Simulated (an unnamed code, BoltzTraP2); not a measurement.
# VCl2O: band edges, effective masses and transport, part 2 of 6

Wanted: the gap, valleys, effective masses and constant-relaxation-time transport of VCl2O.

unnamed code; DFT LDA+U, scalar-relativistic, plane waves, PAW.

So far, gap on the ground-state mesh (eV): step 2 (a first look on a coarse mesh) 1.66.

### Step 3. Rough relaxation

The start is far from rest, so a rough relaxation on the coarse mesh comes first.

The input, input.yaml:

```yaml
crystal:
  lattice:
    - [-1.75153, 6.586409, 1.869785]
    - [1.75153, -6.586409, 1.869785]
    - [1.75153, 6.586409, -1.869785]
  atoms:
    - { symbol: V, position: [0.937997, 0.937997, 0.0], spin: 0.89 }
    - { symbol: Cl, position: [0.869828, 0.495453, 0.374375] }
    - { symbol: Cl, position: [0.121078, 0.495453, 0.625625] }
    - { symbol: O, position: [0.486412, 0.486412, 0.0], spin: -0.16 }
kpoints:
  mp_grid: { grid: [8, 8, 8] }
hamiltonian:
  xc: lda
  hubbard: { sites: [{ species: V, l: d, u_eff: 3.25 }] }
scf:
  occupations: { method: gaussian, width: 0.1 }
output:
  forces: true
  stress: true
  eigenvalues: true
  populations: true
magnetization:
  spin_polarized: true
relax:
  adjacent_minimum: "off"
  f_tol: 0.05
  max_steps: 80
  cell: { stress_tol: 0.5 }
```

Launch:

```
$ dft run input.yaml --threads 2 --pin off --max-ram 5120MiB --backend cpu --events-out ev --progress --plain --runs-dir out
```

Numbers of over 12 decimals in the logs are rounded to 6 here.

Log:

```text
[...]
Crystal: 4 atoms, lattice volume = 86.282 Å³
Basis set: ecut = 420 eV, 1693 PW (Γ), FFT grids on a1+a2, a2+a3, a3
Bands: 22, of which v1, the nominal top of the filled ones, is band 17 counted from 1 (16 counted from 0)
Symmetry: 4 space group operations
[...]
k-points: 95 of 512 (time reversal used)
[...]
Starting moments: Σ|m| = 1.05 μB on 2 of 4 sites
[...]
SCF iter   1: F=—  HF=-5504.976610 eV  |F-HF|=—  |Δ(HF+E_count)|=         —  Δρ=5.73e-2 (↑5.73e-2 ↓2.34e-2)  dr2=8.76e0  dr2_m=4.24e-1  M=1.000 μB ∫|m|=1.708 μB  β_m=1.00  ethr=3.10e-3  ⟨swp⟩=5.9  Hψ=19254  notcnv=0
[...]
SCF iter  15: F=—  HF=-5504.662908 eV  |F-HF|=—  |Δ(HF+E_count)|=   1.01e-4  Δρ=3.47e-4 (↑3.47e-4 ↓2.13e-4)  dr2=2.13e-5  dr2_m=6.18e-5  M=1.000 μB ∫|m|=1.544 μB  β_m=0.30  ethr=2.82e-8  ⟨swp⟩=2.1  Hψ=4534  notcnv=0  defer=187
[...]
spin-set hold released at iteration 15 (site moments' squared step at or under half its running peak, from the soft ceiling on): the magnetisation degrees of freedom join the quasi-Newton model from the next iteration; the mixer history was flushed
SCF iter  16: F=—  HF=-5504.662965 eV  |F-HF|=—  |Δ(HF+E_count)|=   5.66e-5  Δρ=2.43e-4 (↑2.43e-4 ↓2.39e-4)  dr2=1.16e-6  dr2_m=4.57e-5  M=1.000 μB ∫|m|=1.541 μB  β_m=0.65  ethr=2.82e-8  ⟨swp⟩=2.3  Hψ=6447  notcnv=0  defer=187
[...]
SCF iter  31: F=-5504.663076 eV  HF=-5504.663076 eV  |F-HF|=5.25e-10  |Δ(HF+E_count)|=  4.96e-10  Δρ=1.06e-6 (↑1.06e-6 ↓5.27e-7)  dr2=1.07e-9  dr2_m=1.20e-10  M=1.000 μB ∫|m|=1.523 μB  ethr=8.17e-11  ⟨swp⟩=1.5  Hψ=12390  notcnv=0
SCF 1 converged in 31 iterations: F = -5504.663076 eV  dr2 = 1.07e-9
[...]
relax step   1: F+E_penalty+E_count = -5504.66307598 eV  Δ(F+E_penalty+E_count) = +0.000e0 eV  max|allowed force component| = 1.168e0 eV/Å  Δτ_max = 0.0000 Å  P = -6.662 GPa  Ω = 86.282 Å³  (31 SCF iters, dr2 threshold 1.00e-7 eV, accepted)
Crystal: 4 atoms, lattice volume = 79.999 Å³
Basis set: ecut = 420 eV, 1579 PW (Γ), FFT grids on a1+a2, a2+a3, a3
[...]
Starting moments: Σ|m| = 1.05 μB on 2 of 4 sites; this step starts from the density that it was given
[...]
iter 1 solved again at ethr=3.04e-4 eV; its pass at ethr=3.10e-3 eV (dr2=1.00e-1 eV) is discarded
[...]
SCF iter  11: F=-5504.820308 eV  HF=-5504.820308 eV  |F-HF|=1.81e-9  |Δ(HF+E_count)|=   4.10e-9  Δρ=1.15e-6 (↑1.15e-6 ↓7.31e-7)  dr2=2.31e-9  dr2_m=1.49e-10  M=1.000 μB ∫|m|=1.424 μB  ethr=7.38e-12  ⟨swp⟩=1.0  Hψ=12073  notcnv=0
SCF 2 converged in 11 iterations: F = -5504.820308 eV  dr2 = 2.31e-9
relax step   2: F+E_penalty+E_count = -5504.82030835 eV  Δ(F+E_penalty+E_count) = -1.572e-1 eV  max|allowed force component| = 5.427e-1 eV/Å  Δτ_max = 0.0226 Å  P = -1.849 GPa  Ω = 79.999 Å³  energy of the carried Pulay correction = +8.296e-3 eV  (11 SCF iters, dr2 threshold 4.00e-7 eV, accepted)
Crystal: 4 atoms, lattice volume = 75.480 Å³
Basis set: ecut = 420 eV, 1475 PW (Γ), FFT grids on a1+a2, a2+a3, a3
[...]
SCF iter   9: F=-5504.851757 eV  HF=-5504.851757 eV  |F-HF|=2.74e-8  |Δ(HF+E_count)|=   1.71e-7  Δρ=5.91e-6 (↑5.91e-6 ↓3.23e-6)  dr2=3.97e-8  dr2_m=7.52e-9  M=1.000 μB ∫|m|=1.384 μB  ethr=1.21e-9  ⟨swp⟩=5.3  Hψ=15653  notcnv=0
SCF 3 converged in 9 iterations: F = -5504.851757 eV  dr2 = 3.97e-8
relax step   3: F+E_penalty+E_count = -5504.85175702 eV  Δ(F+E_penalty+E_count) = -3.145e-2 eV  max|allowed force component| = 9.785e-2 eV/Å  Δτ_max = 0.0640 Å  P = +0.573 GPa  Ω = 75.480 Å³  energy of the carried Pulay correction = +1.466e-2 eV  (9 SCF iters, dr2 threshold 4.00e-7 eV, accepted)
[...]
relax step   4: F+E_penalty+E_count = -5504.86926672 eV  Δ(F+E_penalty+E_count) = -1.751e-2 eV  max|allowed force component| = 2.491e-1 eV/Å  Δτ_max = 0.0694 Å  P = +1.296 GPa  Ω = 72.285 Å³  energy of the carried Pulay correction = +1.938e-2 eV  (9 SCF iters, dr2 threshold 4.00e-7 eV, accepted)
[...]
relax step   5: F+E_penalty+E_count = -5504.88042816 eV  Δ(F+E_penalty+E_count) = -1.116e-2 eV  max|allowed force component| = 1.874e-1 eV/Å  Δτ_max = 0.0869 Å  P = +1.197 GPa  Ω = 69.221 Å³  energy of the carried Pulay correction = +2.409e-2 eV  (9 SCF iters, dr2 threshold 4.00e-7 eV, accepted)
[...]
relax step   6: F+E_penalty+E_count = -5504.87901359 eV  Δ(F+E_penalty+E_count) = +1.415e-3 eV  max|allowed force component| = 2.937e-1 eV/Å  Δτ_max = 0.0236 Å  P = +0.657 GPa  Ω = 70.171 Å³  energy of the carried Pulay correction = +2.261e-2 eV  (8 SCF iters, dr2 threshold 4.00e-7 eV, accepted)
[...]
relax step   7: F+E_penalty+E_count = -5504.88111925 eV  Δ(F+E_penalty+E_count) = -2.106e-3 eV  max|allowed force component| = 8.227e-2 eV/Å  Δτ_max = 0.0225 Å  P = -0.103 GPa  Ω = 71.195 Å³  energy of the carried Pulay correction = +2.104e-2 eV  (9 SCF iters, dr2 threshold 4.00e-7 eV, accepted)
[...]
relax step   8: F+E_penalty+E_count = -5504.88196365 eV  Δ(F+E_penalty+E_count) = -8.444e-4 eV  max|allowed force component| = 5.060e-2 eV/Å  Δτ_max = 0.0066 Å  P = +0.051 GPa  Ω = 70.806 Å³  energy of the carried Pulay correction = +2.163e-2 eV  (8 SCF iters, dr2 threshold 4.00e-7 eV, accepted)
[...]
relax step   9: F+E_penalty+E_count = -5504.88197032 eV  Δ(F+E_penalty+E_count) = -6.671e-6 eV  max|allowed force component| = 9.768e-3 eV/Å  Δτ_max = 0.0040 Å  P = +0.004 GPa  Ω = 70.883 Å³  energy of the carried Pulay correction = +2.152e-2 eV  (7 SCF iters, dr2 threshold 1.60e-7 eV, accepted)
[...]
SCF iter   7: F=-5504.873990 eV  HF=-5504.873990 eV  |F-HF|=4.55e-11  |Δ(HF+E_count)|=  1.66e-10  Δρ=4.89e-7 (↑4.89e-7 ↓4.00e-7)  dr2=2.39e-10  dr2_m=1.91e-11  M=1.000 μB ∫|m|=1.398 μB  ethr=1.21e-11  ⟨swp⟩=3.4  Hψ=11458  notcnv=0
SCF 10 converged in 7 iterations: F = -5504.873990 eV  dr2 = 2.39e-10
relax step  10: F+E_penalty+E_count = -5504.87399033 eV  Δ(F+E_penalty+E_count) = +7.980e-3 eV  max|allowed force component| = 8.946e-3 eV/Å  Δτ_max = 0.0000 Å  P = -0.200 GPa  Ω = 70.883 Å³  stress off target by 2.79e-1 GPa  SCF on the basis re-selected at this cell (its energy is not comparable with the rows above)  (7 SCF iters)
basis re-selected at this cell: Δ(F+E_penalty+E_count) = +7.980e-3 eV, ΔP = -0.204 GPa vs the last step (what re-selecting the basis moved, of the pressure what is left beyond the Pulay correction that the steps carried, after the strain that the cell walked since its last selection, with what the two solves' SCF thresholds leave and, on support functions, any second-order correction that the steps lacked; it is no measure of the basis error at this ecutwfc). The dense FFT grid was sized anew with the basis: this SCF ran on 25×24×45 points, the steps before it on 25×24×48, so part of this shift can come from that change (see relax.cell in the input reference). [rest of the remark cut]
SCF converged after 7 iterations
Magnetization: 1.0000 μB (17.0000 up, 16.0000 down)
Absolute magnetization: 1.3976 μB (∫|ρ↑−ρ↓|, with the PAW one-centre terms)
[...]
Per-site moments (μB) at R_I (Å): [(0.742724, 0.676421), (-0.021327, 0.972999), (-0.021327, 0.972999), (-0.110844, 0.676421)]
Free energy (F): -5504.873990 eV
[...]
Internal energy: -5504.873990 eV  (E = F + TS)
E sigma→0 (E₀):  -5504.873990 eV
Fermi energy:    5.164914 eV
[...]
--- Forces (eV/Å), atoms counted from 1 ---
  atom   1  V      0.00000000    -0.00000000    -0.00894542
  atom   2  Cl     0.00000000    -0.00584975     0.00525144
  atom   3  Cl     0.00000000     0.00584975     0.00525144
  atom   4  O      0.00000000    -0.00000000    -0.00155391
  max |Σ_I F_I| component: 3.55e-6 eV/Å
--- Stress (GPa, compression-positive) ---
       -0.125908       0.000000       0.000000
        0.000000      -0.193500      -0.000000
        0.000000      -0.000000      -0.279390
  P = ⅓ Tr σ = -0.1996 GPa (-1.996 kbar)
--- Band table (eV; the first three rows and the last of 190) ---
  k-point 0 ↑: bands = [... 13 lower, 3.3387, 3.5605, 3.8704, 4.0975, 6.1273, 6.5128, 7.6468, 7.7659, ... 1 higher]
  k-point 1 ↑: bands = [... 13 lower, 3.0918, 3.6510, 3.8965, 4.0135, 6.1468, 6.4704, 7.6035, 7.8989, ... 1 higher]
  k-point 2 ↑: bands = [... 13 lower, 3.1411, 3.5199, 3.6433, 4.1166, 6.2940, 6.3282, 7.6953, 7.9370, ... 1 higher]
  k-point 94 ↓: bands = [... 13 lower, 3.4171, 3.5435, 3.6453, 6.9340, 7.1549, 7.3235, 8.6229, 8.7852, ... 1 higher]
Occupation matrices written to <dir>
--- Relaxed structure (9 steps of the walk, 9 accepted, 1 SCFs on fresh bases) ---
  F+E_penalty+E_count = -5504.87399033 eV   max|allowed force component| = 8.946e-3 eV/Å   (the final SCF, on the basis selected at the relaxed cell)
  cell:  # Å, volume = 70.8825 Å³
    - [-1.704281, 5.711368, 1.820530]
    - [1.704281, -5.711368, 1.820530]
    - [1.704281, 5.711368, -1.820530]
  atoms:
    - { symbol: V, position: [0.934521, 0.934521, -2.6796322732473396e-18] }
    - { symbol: Cl, position: [0.857013, 0.498319, 0.358694] }
    - { symbol: Cl, position: [0.139625, 0.498319, 0.641306] }
    - { symbol: O, position: [0.484156, 0.484156, -1.3574413603207821e-18] }
--- Löwdin populations: 4 sites ---
  site symbol       q [e]    m [muB]
     0      V     11.8378     1.2001
     1     Cl      7.2562    -0.0301
     2     Cl      7.2562    -0.0301
     3      O      6.5136    -0.1520
  spilling = 0.004127 (of n_electrons = 33.000000)
```

Run time: 2.1 min. Hardware: 2 threads of Intel Xeon 6975P-C (Granite Rapids), shared host; peak memory 0.76 GiB; 4.1 min of CPU time.

Relaxation path:

| step | energy less that of the first step (eV) | largest force component (eV/Å) | pressure (GPa) | volume (Å³) |
| --- | --- | --- | --- | --- |
| 1 | 0.0000 | 1.1679 | -6.66 | 86.28 |
| 2 | -0.1572 | 0.5427 | -1.85 | 80.00 |
| 3 | -0.1887 | 0.0978 | 0.57 | 75.48 |
| 4 | -0.2062 | 0.2491 | 1.30 | 72.29 |
| 5 | -0.2174 | 0.1874 | 1.20 | 69.22 |
| 6 | -0.2159 | 0.2937 | 0.66 | 70.17 |
| 7 | -0.2180 | 0.0823 | -0.10 | 71.19 |
| 8 | -0.2189 | 0.0506 | 0.05 | 70.81 |
| 9 | -0.2189 | 0.0098 | 0.00 | 70.88 |
| 10* | -0.2109 | 0.0089 | -0.20 | 70.88 |

Relaxation steps marked * repeat the geometry before them on a plane-wave basis chosen anew for their cell, so energy and pressure can jump there.

Forces are held to the 4 operations that the run works with; a distortion that breaks them can't arise in this run.

| cell as run | before | after | change |
| --- | --- | --- | --- |
| a (Å) | 7.067 | 6.232 | -11.8 % |
| b (Å) | 7.067 | 6.232 | -11.8 % |
| c (Å) | 7.067 | 6.232 | -11.8 % |
| α (°) | 151.30 | 148.26 | -2.0 % |
| β (°) | 42.51 | 47.18 | +11.0 % |
| γ (°) | 149.32 | 146.03 | -2.2 % |
| volume (Å³/atom) | 21.57 | 17.72 | -17.8 % |

The atoms that moved most (Å, as changes of fractional coordinates times the final cell):

| atom | dx | dy | dz | length |
| --- | --- | --- | --- | --- |
| Cl3 | 0.000 | 0.179 | 0.010 | 0.179 |
| Cl2 | 0.000 | -0.179 | 0.010 | 0.179 |
| V1 | 0.000 | 0.000 | -0.013 | 0.013 |
| O4 | 0.000 | 0.000 | -0.008 | 0.008 |

Final coordinates:

```xyz
4
Lattice="-1.7043 5.7114 1.8205 1.7043 -5.7114 1.8205 1.7043 5.7114 -1.8205" Properties=species:S:1:pos:R:3 pbc="T T T"
V     0.0000    0.0000    3.4026
Cl    0.0000    4.0973    1.8144
Cl    1.7043    1.6141   -0.0061
O     0.0000    0.0000    1.7628
```

This step gave:

```
free energy                         : -5504.8740 eV
absolute magnetization              : 1.398 μB
site moments                        : 0.7427, -0.02133, -0.02133, -0.1108 μB
pressure                            : -0.1996 GPa
energy per atom                     : -1376.2185 eV
volume per atom                     : 17.72 Å³
gap by spin                         : 1.649, 2.649 eV
gap on the ground-state mesh        : 1.649 eV
direct gap on the ground-state mesh : 1.923 eV
```

Site moment by atom:

| atom | site moment (μB) |
| --- | --- |
| V1 | 0.743 |
| Cl2 | -0.021 |
| Cl3 | -0.021 |
| O4 | -0.111 |

The relaxation ends with a largest force component of 0.0089 eV/Å and a pressure of -0.20 GPa.

[end of part 2 of 6]

[Launcher and loader lines and one remark on files are left out of these logs.]

[Logs are printed without paths, hosts, clocks, repeated set-up lines and the standing remarks that a program may print on its own settings, such as how far it seeks lower states.]

[Hosts, paths, dates, database ids (printed as entryN), source tags and the programs' standing remarks are cut or masked in the printed files.]
